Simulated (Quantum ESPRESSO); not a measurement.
# ZnSe (Stilleite): phonons by level of theory, part 4 of 4

Wanted: the same phonon run on ZnSe (Stilleite) at several levels.

Quantum ESPRESSO 7.5; DFT LDA, scalar-relativistic, plane waves, GBRV ultrasoft pseudopotentials.

So far. Step 12 (Modes with the sum rule, PBE, GBRV ultrasoft): With PBE and GBRV ultrasoft the highest optical mode lies at 195 cm⁻¹, -10.6 % from the first level, in a cell 9.0 % larger. Step 14 (The LO-TO splitting (0 0 1)): The field moves one mode, from 195 to 233 cm⁻¹; the others stay.

## Step 15: Relaxing the cell and atoms, PBEsol, GBRV ultrasoft

The potential files change with the level, under the same file names as before.

This step: DFT PBEsol, scalar-relativistic, plane waves, GBRV ultrasoft pseudopotentials (Quantum ESPRESSO 7.5).

Contents of relax.in:

```
 &control
    calculation='vc-relax',
    prefix='x',
    outdir='./tmp',
    pseudo_dir='./pseudo',
    tprnfor=.true.,
    tstress=.true.,
    forc_conv_thr=2.0d-05,
    etot_conv_thr=1.0d-07,
    nstep=40,
 /
 &system
    ibrav=0,
    nat=2,
    ntyp=2,
    ecutwfc=54,
    ecutrho=324.0,
    occupations='fixed',
    nbnd=15,
 /
 &electrons
    conv_thr=1.0d-11,
    mixing_beta=0.7,
    electron_maxstep=100,
 /
 &ions
 /
 &cell
    press_conv_thr=0.2,
 /
ATOMIC_SPECIES
 Zn     65.3800  Zn.upf
 Se     78.9710  Se.upf
CELL_PARAMETERS angstrom
     0.000000000    2.785221747    2.785221747
     2.785221747    0.000000000    2.785221747
     2.785221747    2.785221747    0.000000000
ATOMIC_POSITIONS crystal
 Zn     0.000000000   0.000000000   0.000000000
 Se     0.250000000   0.250000000   0.250000000
K_POINTS automatic
 8 8 8 0 0 0
```

Launch:

```
$ OMP_NUM_THREADS=1 mpirun -n 4 pw.x -nk 4 -in relax.in > relax.out
```

The program printed:

```text
[banners, grids, parts of the stress and lines that vanish by symmetry left out]
[banner, memory and clock lines left out]
Program PWSCF v.7.5

[...]
kinetic-energy cutoff     =      54.0000  Ry
     charge density cutoff     =     324.0000  Ry
     scf convergence threshold =      1.0E-11
[...]
energy convergence thresh.=      1.0E-07
     force convergence thresh. =      2.0E-05
     press convergence thresh. =      2.0E-01
     Exchange-correlation= SLA  PW   PSX  PSC
                           (   1   4  10   8   0   0   0)
[...]
24 Sym. Ops. (no inversion) found
[...]
number of k points=    29
[...]
End of self-consistent calculation
[...]
highest occupied, lowest unoccupied level (ev):     6.9353    8.3047
!    total energy              =    -504.64385405 Ry
[...]
convergence has been achieved in  10 iterations
[...]
kinetic-energy cutoff     =      54.0000  Ry
     charge density cutoff     =     324.0000  Ry
     scf convergence threshold =      1.0E-13
[...]
press convergence thresh. =      2.0E-01
     Exchange-correlation= SLA  PW   PSX  PSC
                           (   1   4  10   8   0   0   0)
[...]
24 Sym. Ops. (no inversion) found
[...]
number of k points=    29
[...]
End of self-consistent calculation
[...]
highest occupied, lowest unoccupied level (ev):     6.4776    7.7143
!    total energy              =    -504.64472535 Ry
[...]
convergence has been achieved in  12 iterations
[...]
atom    1 type  1   force =     0.00000000   -0.00000000   -0.00000000
     atom    2 type  2   force =     0.00000000    0.00000000    0.00000000
     Total force =     0.000000     Total SCF correction =     0.000000
[...]
total   stress  (Ry/bohr**3)                   (kbar)     P=        0.49
[...]
XML data file, charge density, pseudopotentials, collected wavefunctions
```

Elapsed: 45 s, on 4 MPI ranks of Intel Xeon at 2.70GHz, shared host; 3 min of CPU time.

Step by step:

| step | energy less that of the first step (eV) | largest force (eV/Å) | pressure (GPa) | volume (Å³) |
| --- | --- | --- | --- | --- |
| 1 | 0.0000 | 0.0000 | 2.39 | 43.21 |
| 2 | -0.0064 | 0.0000 | 1.48 | 43.74 |
| 3 | -0.0100 | 0.0000 | 0.52 | 44.33 |
| 4 | -0.0105 | 0.0000 | 0.02 | 44.65 |
| 5 | -0.0105 | 0.0000 | 0.00 | 44.67 |
| 6 | -0.0119 | 0.0000 | 0.05 | 44.67 |

```
conventional cell, symmetrised  before  after  change
                         a (Å)   5.570  5.632  +1.1 %
                         b (Å)   5.570  5.632  +1.1 %
                         c (Å)   5.570  5.632  +1.1 %
              volume (Å³/atom)   21.61  22.33  +3.4 %
```

The relaxed structure:

```
Zn Se
1.0
     0.00000    2.81612    2.81612
     2.81612    0.00000    2.81612
     2.81612    2.81612    0.00000
Zn Se
1 1
Direct
  0.00000 0.00000 0.00000
  0.25000 0.25000 0.25000
```

This step gave:

| Quantity | Value |
| --- | --- |
| volume per atom | 22.33 Å³ |
| pressure | 0.04900 GPa |
| gap on the k-mesh | 1.237 eV |

The volume changes by +3.4 % from the cell with which this run began.

## Step 16: Self-consistent run for the response, PBEsol, GBRV ultrasoft

Contents of scf.in:

```
 &control
    calculation='scf',
    prefix='x',
    outdir='./tmp',
    pseudo_dir='./pseudo',
    tprnfor=.true.,
    tstress=.true.,
 /
 &system
    ibrav=0,
    nat=2,
    ntyp=2,
    ecutwfc=45.0,
    ecutrho=270.0,
    occupations='fixed',
    nbnd=15,
 /
 &electrons
    conv_thr=1.0d-12,
    mixing_beta=0.7,
    electron_maxstep=100,
 /
ATOMIC_SPECIES
 Zn     65.3800  Zn.upf
 Se     78.9710  Se.upf
CELL_PARAMETERS angstrom
     0.000000000    2.816115310    2.816115310
     2.816115310    0.000000000    2.816115310
     2.816115310    2.816115310    0.000000000
ATOMIC_POSITIONS crystal
 Zn     0.000000000   0.000000000   0.000000000
 Se     0.250000000   0.250000000   0.250000000
K_POINTS automatic
 8 8 8 0 0 0
```

Launch:

```
$ OMP_NUM_THREADS=1 mpirun -n 4 pw.x -nk 4 -in scf.in > scf.out
```

The program printed:

```text
[banners, grids, parts of the stress and lines that vanish by symmetry left out]
[banner, memory and clock lines left out]
Program PWSCF v.7.5

[...]
kinetic-energy cutoff     =      45.0000  Ry
     charge density cutoff     =     270.0000  Ry
     scf convergence threshold =      1.0E-12
[...]
Exchange-correlation= SLA  PW   PSX  PSC
                           (   1   4  10   8   0   0   0)
[...]
24 Sym. Ops. (no inversion) found
[...]
number of k points=    29
[...]
End of self-consistent calculation
[...]
highest occupied, lowest unoccupied level (ev):     6.4782    7.7141
!    total energy              =    -504.64319715 Ry
[...]
convergence has been achieved in  11 iterations
[...]
atom    1 type  1   force =    -0.00000000   -0.00000000    0.00000000
     atom    2 type  2   force =     0.00000000    0.00000000   -0.00000000
     Total force =     0.000000     Total SCF correction =     0.000000
[...]
total   stress  (Ry/bohr**3)                   (kbar)     P=       -1.17
[...]
XML data file, charge density, pseudopotentials, collected wavefunctions
```

Wall time 9.1 s (4 MPI ranks); 35 s of CPU time.

Read from the output:

```
pressure          : -0.1170 GPa
gap on the k-mesh : 1.236 eV
```

## Step 17: Zone-centre response, PBEsol, GBRV ultrasoft

It starts from a fresh copy of the ground state of step 16.

Contents of ph.in:

```
phonons
 &inputph
    prefix='x',
    outdir='./tmp',
    fildyn='g.dyn',
    tr2_ph=1.0d-18,
    epsil=.true.,
 /
0.000000000000 0.000000000000 0.000000000000
```

Launch:

```
$ OMP_NUM_THREADS=1 mpirun -n 4 ph.x -nk 4 -in ph.in > ph.out
```

The program printed:

```text
[banners, grids, parts of the stress and lines that vanish by symmetry left out]
[banner, memory and clock lines left out]
Program PHONON v.7.5

[...]
Exchange-correlation= PBESOL
                           (   1   4  10   8   0   0   0)
[...]
kinetic-energy cut-off    =      45.0000  Ry
     charge density cut-off    =     270.0000  Ry
     convergence threshold     =      1.0E-18
[...]
Exchange-correlation= PBESOL
                           (   1   4  10   8   0   0   0)
[...]
q = (   0.0000000   0.0000000   0.0000000 )
     25 Sym.Ops. (with q -> -q+G )
     G cutoff =  387.3759  (  22419 G-vectors)     FFT grid: ( 40, 40, 40)
     G cutoff =  258.2506  (  12339 G-vectors)  smooth grid: ( 36, 36, 36)
     number of k points=    29
[...]
Mode symmetry, T_d (-43m)  point group:
[...]
Dielectric constant
[...]
End of electric fields calculation
          Dielectric constant in cartesian axis
[...]
Ey  (        0.00000        2.02617       -0.00000 )
      Ez  (        0.00000       -0.00000        2.02617 )
           atom    2  Se    Mean Z*:       -2.07651
      Ex  (       -2.07651        0.00000       -0.00000 )
      Ey  (       -0.00000       -2.07651       -0.00000 )
      Ez  (       -0.00000       -0.00000       -2.07651 )
          Effective charges Sum: Mean:       -0.05033
[...]
Effective charges (d Force / dE) in cartesian axis with asr applied:
           atom    1  Zn    Mean Z*:        2.05134
[...]
atom    2  Se    Mean Z*:       -2.05134
[...]
q = (    0.000000000   0.000000000   0.000000000 )
[...]
freq (    1) =      -0.547425 [THz] =     -18.260120 [cm-1]
     freq (    2) =      -0.547425 [THz] =     -18.260120 [cm-1]
     freq (    3) =      -0.547425 [THz] =     -18.260120 [cm-1]
     freq (    4) =       6.262955 [THz] =     208.909682 [cm-1]
     freq (    5) =       6.262955 [THz] =     208.909682 [cm-1]
     freq (    6) =       6.262955 [THz] =     208.909682 [cm-1]
[...]
Mode symmetry, T_d (-43m)  point group:
     freq (   1-   3) =        -18.3  [cm-1]   --> T_2  G_15 P_4   I+R
     freq (   4-   6) =        208.9  [cm-1]   --> T_2  G_15 P_4   I+R
```

It took 2.5 min on 4 MPI ranks.

This step gave:

```
miss of the charge sum rule                                       : 0.05034 e
largest acoustic frequency at the zone centre before the sum rule : -18.26 cm⁻¹
highest optical zone-centre mode (no LO-TO term)                  : 208.9 cm⁻¹
lowest optical zone-centre mode                                   : 208.9 cm⁻¹
mean high-frequency dielectric constant                           : 8.23
largest Born charge in size (third of the trace)                  : 2.076 e
```

Born charge (rows field, columns displacement), before the sum rule (e), principal values of the symmetric part by kind of site:

```csv
atom,atoms with these values,low,middle,high,mean
Zn1,1,2.03,2.03,2.03,2.03
Se2,1,-2.08,-2.08,-2.08,-2.08
```

In full for Se2:

```
-2.08  0.00  0.00
 0.00 -2.08  0.00
 0.00  0.00 -2.08
```

The acoustic modes at Γ come out as far as 18.3 cm⁻¹ from zero, where they should vanish, a sizeable error of basis and grid or of the response kernel of this functional; the Born charges miss their sum rule by 0.050 e, too much: mesh or cutoff is short for the field response.

## Step 18: Modes with the sum rule, PBEsol, GBRV ultrasoft

Contents of dynmat.in:

```
 &input
    fildyn='g.dyn',
    asr='simple',
    fileig='dynmat.eig',
    lperm=.true.,
 /
```

Launch:

```
$ dynmat.x -in dynmat.in > dynmat.out
```

The program printed:

```text
[banners, grids, parts of the stress and lines that vanish by symmetry left out]
[banner, memory and clock lines left out]
Program DYNMAT v.7.5

     Reading Dynamical Matrix from file g.dyn
     ...Force constants read
     ...epsilon and Z* read
     A direction for q was not specified:TO-LO splitting will be absent

     Polarizability (A^3 units)
     multiply by 0.293254 for Clausius-Mossotti correction
        25.698694    0.000000    0.000000
        -0.000000   25.698694    0.000000
[...]
IR activities are in (D/A)^2/amu units

# mode   [cm-1]    [THz]      IR
    1     -0.00   -0.0000    0.0000
    2      0.00    0.0000    0.0000
    3      0.00    0.0000    0.0000
    4    209.73    6.2875    2.7143
    5    209.73    6.2875    2.7143
    6    209.73    6.2875    2.7143

Electronic dielectric permittivity tensor (relative, adimensional)
[...]
... with zone-center polar mode contributions
[...]
-0.000000   11.176549    0.000000
         0.000000    0.000000   11.176549
```

The job ended after 0.7 s (1 thread).

Numbers from this step:

* highest optical zone-centre mode (no LO-TO term): 209.7 cm⁻¹
* lowest optical zone-centre mode: 209.7 cm⁻¹
* mean static dielectric constant: 11.18

Unit eigenvectors of the mass-weighted matrix after the sum rule; no LO-TO term. Modes at Γ, with each element's share of the kinetic energy:

```csv
mode,frequency (cm⁻¹),symmetry,Zn %,Se %
1,0.0,acoustic,45,55
2,0.0,acoustic,45,55
3,0.0,acoustic,45,55
4,209.7,T2,55,45
5,209.7,T2,55,45
6,209.7,T2,55,45
```

With PBEsol and GBRV ultrasoft the highest optical mode lies at 210 cm⁻¹, -3.9 % from the first level, in a cell 3.4 % larger.

## Step 19: A frozen mode, PBEsol, GBRV ultrasoft

The atoms are moved along one mode, by 0.015 Å at most in any Cartesian component, and the restoring forces give its frequency without the response code: a check of the response kernel of this functional.

Contents of frozen.in:

```
 &control
    calculation='scf',
    prefix='x',
    outdir='./tmp',
    pseudo_dir='./pseudo',
    tprnfor=.true.,
 /
 &system
    ibrav=0,
    nat=2,
    ntyp=2,
    ecutwfc=45.0,
    ecutrho=270.0,
    occupations='fixed',
    nbnd=15,
 /
 &electrons
    conv_thr=1.0d-11,
    mixing_beta=0.7,
    electron_maxstep=100,
 /
ATOMIC_SPECIES
 Zn     65.3800  Zn.upf
 Se     78.9710  Se.upf
CELL_PARAMETERS angstrom
     0.000000000    2.816115310    2.816115310
     2.816115310    0.000000000    2.816115310
     2.816115310    2.816115310    0.000000000
ATOMIC_POSITIONS crystal
 Zn    -0.002663243   0.002663243   0.002663243
 Se     0.252205046   0.247794954   0.247794954
K_POINTS automatic
 8 8 8 0 0 0
```

Launch:

```
$ OMP_NUM_THREADS=1 mpirun -n 4 pw.x -nk 4 -in frozen.in > frozen.out
```

The program printed:

```text
[banners, grids, parts of the stress and lines that vanish by symmetry left out]
[banner, memory and clock lines left out]
Program PWSCF v.7.5

[...]
kinetic-energy cutoff     =      45.0000  Ry
     charge density cutoff     =     270.0000  Ry
     scf convergence threshold =      1.0E-11
[...]
Exchange-correlation= SLA  PW   PSX  PSC
                           (   1   4  10   8   0   0   0)
[...]
4 Sym. Ops. (no inversion) found
[...]
number of k points=    95
[...]
End of self-consistent calculation
[...]
highest occupied, lowest unoccupied level (ev):     6.5084    7.7145
!    total energy              =    -504.64303733 Ry
[...]
convergence has been achieved in  10 iterations
[...]
atom    1 type  1   force =    -0.00616743    0.00000000   -0.00000000
     atom    2 type  2   force =     0.00616743   -0.00000000    0.00000000
     Total force =     0.008722     Total SCF correction =     0.000000

     XML data file, charge density, pseudopotentials, collected wavefunctions
```

The job ended after 19 s (4 MPI ranks).

Numbers from this step:

```
gap on the k-mesh              : 1.206 eV
frequency from the forces      : 209.7 cm⁻¹
frequency from linear response : 209.7 cm⁻¹
```

The forces give 209.7 cm⁻¹ against 209.7 cm⁻¹ from linear response after the sum rule and 208.9 cm⁻¹ before it.

## Step 20: Modes along a direction of q (0 0 1)

Contents of dynmat.in:

```
 &input
    fildyn='g.dyn',
    asr='simple',
    fileig='dynmat.eig',
    q(1)=0.0,
    q(2)=0.0,
    q(3)=1.0,
 /
```

Launch:

```
$ dynmat.x -in dynmat.in > dynmat.out
```

The program printed:

```text
[banner, memory and clock lines left out]
Program DYNMAT v.7.5

     Reading Dynamical Matrix from file g.dyn
     ...Force constants read
     ...epsilon and Z* read

     Polarizability (A^3 units)
     multiply by 0.293254 for Clausius-Mossotti correction
        25.698694    0.000000    0.000000
        -0.000000   25.698694    0.000000
         0.000000   -0.000000   25.698694

     IR activities are in (D/A)^2/amu units

# mode   [cm-1]    [THz]      IR
    1      0.00    0.0000    0.0000
    2      0.00    0.0000    0.0000
    3      0.00    0.0000    0.0000
    4    209.73    6.2875    2.7143
    5    209.73    6.2875    2.7143
    6    244.40    7.3271    2.7143
```

Wall time 0.67 s (1 thread).

Read from the output:

```
highest mode moved by the LO-TO term : 244.4 cm⁻¹
```

Zone-centre frequencies as printed; negative means imaginary. Modes:

| mode | frequency (cm⁻¹) |
| --- | --- |
| 1 | 0 |
| 2 | 0 |
| 3 | 0 |
| 4 | 209.7 |
| 5 | 209.7 |
| 6 | 244.4 |

The field moves one mode, from 210 to 244 cm⁻¹; the others stay.

## Step 21: The ladder

Simple sum rule. Levels:

```
functional      potentials  ecutwfc (Ry)  k mesh  volume (Å³/atom)  pressure (GPa)  gap (eV)  optical mode 1 (cm⁻¹)  optical mode 2 (cm⁻¹)  optical mode 3 (cm⁻¹)  mean ε∞  CPU time (s)
       LDA  GBRV ultrasoft            45   8x8x8             21.61           -0.23     1.235                  218.3                  218.3                  218.3    8.402           638
       PBE  GBRV ultrasoft            45   8x8x8             23.55           -0.15     1.148                  195.2                  195.2                  195.2    8.249         756.5
    PBEsol  GBRV ultrasoft            45   8x8x8             22.33           -0.12     1.236                  209.7                  209.7                  209.7     8.23         640.1
```

## Step 22: Results

```
space group after relaxation                                                            : F-43m
volume per atom                                                                         : 21.6 Å³
gap on the k-mesh                                                                       : 1.23 eV
highest optical zone-centre mode (no LO-TO term)                                        : 218.3 cm⁻¹
highest mode moved by the LO-TO term (probably not converged in the k mesh)             : 251.0 cm⁻¹
mean high-frequency dielectric constant (probably not converged in the k mesh)          : 8.40
largest Born charge in size (third of the trace) (probably not converged in the k mesh) : 2.04 e
mean static dielectric constant (probably not converged in the k mesh)                  : 11.1
imaginary optical modes at the zone centre, first level (no q mesh in this session)     : none
highest listed optical mode, LDA with GBRV ultrasoft                                    : 218.3 cm⁻¹
highest listed optical mode, PBE with GBRV ultrasoft                                    : 195.2 cm⁻¹
highest listed optical mode, PBEsol with GBRV ultrasoft                                 : 209.7 cm⁻¹
```

**Reading.** Counted from their means, the levels span 8.6 % in volume and 11.1 % in the highest listed mode. Levels with a larger cell give a softer mode. At the LDA level the optical modes of ZnSe (Stilleite) at the zone centre (no LO-TO term) lie at 218 cm⁻¹. Along the directions run, the highest mode that the macroscopic field moves lies at 251 cm⁻¹. Lattice motion raises the mean dielectric constant from 8.402 to 11.10. The Born charges miss their sum rule by 0.056 e, a sign that the k mesh or the cutoff is short for the field response. ε∞, the Born charges and what follows from them are probably not converged in the k mesh. The Lyddane-Sachs-Teller relation holds: (ωLO/ωTO)² is 1.32 and ε₀/ε∞ is 1.32. These are harmonic frequencies at zero temperature: anharmonic shifts and linewidths and thermal expansion are left out.

Computed beside measured:

| quantity | measured | LDA GBRV ultrasoft, Quantum ESPRESSO | PBE GBRV ultrasoft, Quantum ESPRESSO | PBEsol GBRV ultrasoft, Quantum ESPRESSO |
| --- | --- | --- | --- | --- |
| Raman mode, TO (cm⁻¹) | 207 | 218 (+5.5 %) | 195 (-5.7 %) | 210 (+1.3 %) |

Measured values from arxiv:2008.07187 (2020).

How well it matches: The Raman mode is off by +5.5 % at LDA GBRV ultrasoft, Quantum ESPRESSO: fair agreement. Of the levels listed, nearest comes PBEsol GBRV ultrasoft, Quantum ESPRESSO (+1.3 %). The grades are ours: good and fair within 3 and 7 % for the Raman mode. For Raman mode the calculation has a static lattice, without zero-point motion or thermal expansion. Limits of convergence are named above.

[Host names and launcher messages were left out of these logs when they were recorded.]

[Logs are printed without paths, hosts, clocks, repeated set-up lines and the standing remarks that a program may print on its own settings, such as how far it seeks lower states.]

[Hosts, paths, dates, database ids (printed as entryN), source tags and the programs' standing remarks are cut or masked in the printed files.]
